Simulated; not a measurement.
# GdSi2Ni2: which magnetic order is lowest

Wanted: the moments of GdSi2Ni2 and the energy of each order that was tried.

Method: PBEsol with U = 6 eV on Gd f; plane-wave spin-polarised DFT, collinear, default PAW files, self-consistent single point.

Most raw output is cut from this account.

In doubt: couplings from runs with rigid moments are approximate, which bears on exchange couplings and what follows from them.

### 1. Set-up

The structure is tetragonal, space group I4/mmm (No. 139). Conventional cell: a = 3.969 Å, b = 3.969 Å, c = 9.531 Å, α = 90.00°, β = 90.00°, γ = 90.00°. Gd has 10 Si at 3.06 to 3.54 Å and 8 Ni at 3.10 Å nearest. Nearest to Si lie 4 Ni at 2.30 Å and 1 Si at 2.45 Å and 5 Gd at 3.06 to 3.54 Å. Ni has 4 Si at 2.30 Å and 4 Ni at 2.81 Å and 4 Gd at 3.10 Å nearest. Farther neighbours are not listed.

### 2. Order 1, typed as ferro +++

The first start has every moment pointing the same way.

File input.yaml:

```yaml
crystal:
  lattice:
    - [-1.98451764, 1.98451764, 4.7653204]
    - [1.98451764, -1.98451764, 4.7653204]
    - [1.98451764, 1.98451764, -4.7653204]
  atoms:
    - { symbol: Gd, position: [0.0, 0.0, 0.0], spin: 7.0 }
    - { symbol: Si, position: [0.62875996, 0.62875996, 0.0] }
    - { symbol: Si, position: [0.37124004, 0.37124004, 0.0] }
    - { symbol: Ni, position: [0.25, 0.75, 0.5], spin: 1.0 }
    - { symbol: Ni, position: [0.75, 0.25, 0.5], spin: 1.0 }
magnetization:
  spin_polarized: true
kpoints:
  mp_grid: { grid: [16, 16, 16] }
hamiltonian:
  xc: pbesol
  hubbard:
    sites: [{ species: Gd, l: f, u_eff: 6.0 }]
    projectors: ortho-atomic
scf:
  occupations: { method: fermi_dirac, width: 0.1 }
  lower_state_search: "off"
checkpoint:
  write: ground.run
  compress: false
  write_wavefunctions: false
  write_every: 100000
output:
  write_density: true
  write_potential: true
  elf: true
  volumetric_format: npy
```

Launch:

```console
dft run input.yaml --threads 4 --pin off --max-ram 15360MiB --backend cpu --events-out ev --progress --plain --runs-dir out
```

Elapsed: 62 s, on 4 threads of Arm Neoverse V2, shared host; peak memory 1.9 GiB; 4 min of CPU time.

Site moment by atom:

```
atom  site moment (μB)
 Gd1              7.07
 Si2             -0.01
 Si3             -0.01
 Ni4              0.03
 Ni5              0.03
```

The run ends ferromagnetic, with moments up to 7.07 μB; some typed moments fell under 0.15 μB.

Spin density in the ac plane of the conventional cell at fractional y = 0.000, with atoms of Gd and Si and Ni within 0.2 Å of it.

Values in e/Å³, 24 rows by 14 columns, each cell a mean:
```
10  5  1  0  0  0  0  0  0  0  0  0  3  7
 2  1  0  0  0  0  0  0  0  0  0  0  0  1
 0  0  0  0  0  0  0  0  0  0  0  0  0  0
 0  0  0  0  0  0  0  0  0  0  0  0  0  0
 0  0  0  0  0  0  0  0  0  0  0  0  0  0
 0  0  0  0  0  0  0  0  0  0  0  0  0  0
 0  0  0  0  0  0  0  0  0  0  0  0  0  0
 0  0  0  0  0  0  0  0  0  0  0  0  0  0
 0  0  0  0  0  0  0  0  0  0  0  0  0  0
 0  0  0  0  0  0  0  0  0  0  0  0  0  0
 0  0  0  0  0  0  0  0  0  0  0  0  0  0
 0  0  0  0  0  0  0  0  0  0  0  0  0  0
 0  0  0  0  0  0  0  0  0  0  0  0  0  0
 0  0  0  0  0  0  0  0  0  0  0  0  0  0
 0  0  0  0  0  0  0  0  0  0  0  0  0  0
 0  0  0  0  0  0  0  0  0  0  0  0  0  0
 0  0  0  0  0  0  0  0  0  0  0  0  0  0
 0  0  0  0  0  0  0  0  0  0  0  0  0  0
 0  0  0  0  0  0  0  0  0  0  0  0  0  0
 0  0  0  0  0  0  0  0  0  0  0  0  0  0
 0  0  0  0  0  0  0  0  0  0  0  0  0  0
 0  0  0  0  0  0  0  0  0  0  0  0  0  0
 4  2  1  0  0  0  0  0  0  0  0  0  1  3
13  7  2  0  0  0  0  0  0  0  0  1  4 10
```
Columns run along a (4.0 Å), rows up along c (9.5 Å), edges of the conventional cell, whose origin can differ from the input's. Atoms in or near the plane, at fractional coordinates: Gd at (0.00, 0.00), Si at (0.00, 0.63), Si at (0.00, 0.37), Ni at (0.50, 0.25), Ni at (0.50, 0.75).

Valence density in the ac plane of the conventional cell at fractional y = 0.000, with atoms of Gd and Si and Ni within 0.2 Å of it. It is the smooth field of the valence electrons, not physical close to the nuclei.

Ten steps, logarithmic in the rise over the least value, from '_' (0 e/Å³) to '@' (44 e/Å³), each cell a mean:
```
****==::____________..--++**
====::..______________..--==
....____________________....
__________........__________
________..--++**++::..______
______..::**@@@@%%==..______
__......::++%%@@##==........
____......::--==--........__
____......__............____
____....______________..____
......__________________....
....____________________....
....____________________....
__....__________________....
____....____________....____
____......................__
__........--++**++::........
______..::**@@@@%%==....____
________::++%%@@##==..______
________..::--==--..________
____________....____________
::::..________________....::
++++--..______________::==++
##**++::____________..--++##
```
Columns run along a (4.0 Å), rows up along c (9.5 Å), edges of the conventional cell, whose origin can differ from the input's. Atoms in or near the plane, at fractional coordinates: Gd at (0.00, 0.00), Si at (0.00, 0.63), Si at (0.00, 0.37), Ni at (0.50, 0.25), Ni at (0.50, 0.75).

ELF in the ac plane of the conventional cell at fractional y = 0.000, with atoms of Gd and Si and Ni within 0.2 Å of it. It is the smooth field of the valence electrons, not physical close to the nuclei.

Ten even steps from '0' (0.09) to '9' (0.81), each cell a mean:
```
69961011003898
98620123201479
33101222220023
00011111111100
11211233211121
44311367421244
56632356422565
24763222225763
33686322247742
33687533467743
77775422346777
99864211135789
98864311235789
55776433357765
32587433358742
33685211236852
35752233223664
55521367421355
33311256421233
00111122211110
00011221221000
65310233210246
99840012101699
38971001003896
```
Columns run along a (4.0 Å), rows up along c (9.5 Å), edges of the conventional cell, whose origin can differ from the input's. Atoms in or near the plane, at fractional coordinates: Gd at (0.00, 0.00), Si at (0.00, 0.63), Si at (0.00, 0.37), Ni at (0.50, 0.25), Ni at (0.50, 0.75).

### 3. Start 2: ferri ++−

Opposed moments come next; the k mesh has the same density, so that energies compare.

Changes to input.yaml since step 2:

```diff
@@ -10,3 +10,3 @@
     - { symbol: Ni, position: [0.25, 0.75, 0.5], spin: 1.0 }
-    - { symbol: Ni, position: [0.75, 0.25, 0.5], spin: 1.0 }
+    - { symbol: Ni, position: [0.75, 0.25, 0.5], spin: -1.0 }
 magnetization:
@@ -28,6 +28 @@
   write_every: 100000
-output:
-  write_density: true
-  write_potential: true
-  elf: true
-  volumetric_format: npy
```

The job ended after 1.9 min (4 threads; peak memory 2 GiB).

Site moment by atom:

```csv
atom,site moment (μB)
Gd1,7.07
Si2,-0.01
Si3,-0.01
Ni4,0.03
Ni5,0.03
```

The run ends ferromagnetic, with moments up to 7.07 μB; some typed moments fell under 0.15 μB.

### 4. Run 3 (antiferro q=(0,1/2,0) +−−++−)

Wavevectors q are in fractions of the reciprocal vectors of the first cell as typed.

The cell is doubled to 10 atoms to hold this order.

input.yaml, the sections that differ from step 3:

```yaml
crystal:
  lattice:
    - [-1.98451764, 1.98451764, 4.7653204]
    - [3.96903528, -3.96903528, 9.5306408]
    - [1.98451764, 1.98451764, -4.7653204]
  atoms:
    - { symbol: Gd, position: [0.0, 0.0, 0.0], spin: 7.0 }
    - { symbol: Gd, position: [0.0, 0.5, 0.0], spin: -7.0 }
    - { symbol: Si, position: [0.62875996, 0.31437998, 0.0] }
    - { symbol: Si, position: [0.62875996, 0.81437998, 0.0] }
    - { symbol: Si, position: [0.37124004, 0.18562002, 0.0] }
    - { symbol: Si, position: [0.37124004, 0.68562002, 0.0] }
    - { symbol: Ni, position: [0.25, 0.375, 0.5], spin: -1.0 }
    - { symbol: Ni, position: [0.25, 0.875, 0.5], spin: 1.0 }
    - { symbol: Ni, position: [0.75, 0.125, 0.5], spin: 1.0 }
    - { symbol: Ni, position: [0.75, 0.625, 0.5], spin: -1.0 }
kpoints:
  mp_grid: { grid: [16, 8, 16] }
# magnetization, hamiltonian, scf, checkpoint: as in step 3
```

Wall time 7.3 min (4 threads); peak memory 9.9 GiB.

Residual by cycle:

cycle, log10 residual and a bar from the least value:
```
        1        1.1 ##############################
        3       -0.2 #########################
        4       -0.9 #######################
        6       -1.0 #######################
        7       -1.6 #####################
        9       -0.1 ##########################
       10       -1.6 #####################
       12       -1.9 ####################
       13       -3.7 ##############
       15       -5.5 ########
       16       -6.0 ######
       18       -7.7
```

The run was cut off at its time limit.

After 18 cycles the residual stands at 2.0e-8.

### 5. Run 4 (antiferro q=(0,0,1/2) +−+−+−)

The density is converged from the given moments; the state reached depends on that start.

The cell is doubled to 10 atoms to hold this order.

input.yaml, the sections that differ from step 4:

```yaml
crystal:
  lattice:
    - [-1.98451764, 1.98451764, 4.7653204]
    - [1.98451764, -1.98451764, 4.7653204]
    - [3.96903528, 3.96903528, -9.5306408]
  atoms:
    - { symbol: Gd, position: [0.0, 0.0, 0.0], spin: 7.0 }
    - { symbol: Gd, position: [0.0, 0.0, 0.5], spin: -7.0 }
    - { symbol: Si, position: [0.62875996, 0.62875996, 0.0] }
    - { symbol: Si, position: [0.62875996, 0.62875996, 0.5] }
    - { symbol: Si, position: [0.37124004, 0.37124004, 0.0] }
    - { symbol: Si, position: [0.37124004, 0.37124004, 0.5] }
    - { symbol: Ni, position: [0.25, 0.75, 0.25], spin: 1.0 }
    - { symbol: Ni, position: [0.25, 0.75, 0.75], spin: -1.0 }
    - { symbol: Ni, position: [0.75, 0.25, 0.25], spin: 1.0 }
    - { symbol: Ni, position: [0.75, 0.25, 0.75], spin: -1.0 }
kpoints:
  mp_grid: { grid: [16, 16, 8] }
# magnetization, hamiltonian, scf, checkpoint: as in step 4
```

The job ended after 6.7 min (4 threads; peak memory 6.5 GiB; 27 min of CPU time).

The run ends antiferromagnetic, with moments up to 7.08 μB; some typed moments fell under 0.15 μB, 0.710 meV an atom below the first run in free energy.

### 6. Start 5: antiferro q=(0,0,1/2) +−+−−+

A self-consistent run from these starting moments shows which magnetic state they lead to.

The cell is doubled to 10 atoms to hold this order.

Changes to input.yaml since step 5:

```diff
@@ -14,4 +14,4 @@
     - { symbol: Ni, position: [0.25, 0.75, 0.75], spin: -1.0 }
-    - { symbol: Ni, position: [0.75, 0.25, 0.25], spin: 1.0 }
-    - { symbol: Ni, position: [0.75, 0.25, 0.75], spin: -1.0 }
+    - { symbol: Ni, position: [0.75, 0.25, 0.25], spin: -1.0 }
+    - { symbol: Ni, position: [0.75, 0.25, 0.75], spin: 1.0 }
 magnetization:
```

Run time: 7 min. Hardware: 4 threads; peak memory 10 GiB.

The run ends antiferromagnetic, with moments up to 7.08 μB; some typed moments fell under 0.15 μB, 0.710 meV an atom below the first run in free energy.

### 7. The states side by side

Lowest of the starts tried; no proof of the ground state; magnetic atoms are those with over 0.25 μB in the lowest state with moments; «order kept» is no where a typed moment turned over or fell under 0.15 μB. Ranking, by row:

```csv
typed order,final state,order kept,energy over the lowest (meV an atom),energy (meV a magnetic atom),largest moment (μB),net moment (μB a cell),atoms
"antiferro q=(0,0,1/2) +-+--+",antiferromagnetic,no,0,0,7.079,0,10
"antiferro q=(0,0,1/2) +-+-+-",antiferromagnetic,no,0,0,7.079,0,10
ferri ++-,ferromagnetic,no,0.71,3.551,7.07,7.231,5
ferro +++,ferromagnetic,no,0.71,3.551,7.07,7.231,5
```

### 8. Results

```json
{"lowest state found": "antiferromagnetic (typed antiferro q=(0,0,1/2) +−+−−+)", "largest site moment in that state": "7.08 μB", "net moment a cell in that state": "0 μB", "next state": "ferromagnetic, 3.55 meV a magnetic atom higher"}
```

Of the runs that finished, the antiferromagnetic state from the start «antiferro q=(0,0,1/2) +−+−−+» lies lowest, with moments up to 7.08 μB, 3.6 meV a magnetic atom below the next, a ferromagnetic state. A coupling run on the lowest state with moments reads a negative rotation (-0.25 meV a cell at q = (0.45, -0.45, 0.20) of its cell, a point of a coarse mesh), so another order, collinear or not, may lie lower; for orders in the ranking the self-consistent energies outweigh this reading. Not in the ranking, since the run did not finish: «antiferro q=(0,1/2,0) +−−++−».

What this leaves open: Only free energies at a smearing of 0.1 eV are compared; with states at the Fermi level the differences shift at zero width. Only 2 distinct end states were reached, which is no proof of the ground state: further patterns and wavevectors are not in the ranking. The cell is a computed entry of a database, at its computed volume; whether it is the phase that this substance takes at low temperature was not checked, so the results belong to this structure alone. The program's own search for lower states was off in the run that this rests on. The 4f shell is half filled, so it carries no orbital moment to first order.

[Logs and program files are shortened in this print: banners, set-up blocks, solver, clock and traceback lines can be left out without a mark of their own.]

[Logs are printed without paths, hosts, clocks, repeated set-up lines and the standing remarks that a program may print on its own settings, such as how far it seeks lower states.]

[Hosts, paths, dates, database ids (printed as entryN), source tags and the programs' standing remarks are cut or masked in the printed files.]

[Where a cell is said to come from a database of computed structures, the database is the Materials Project.]
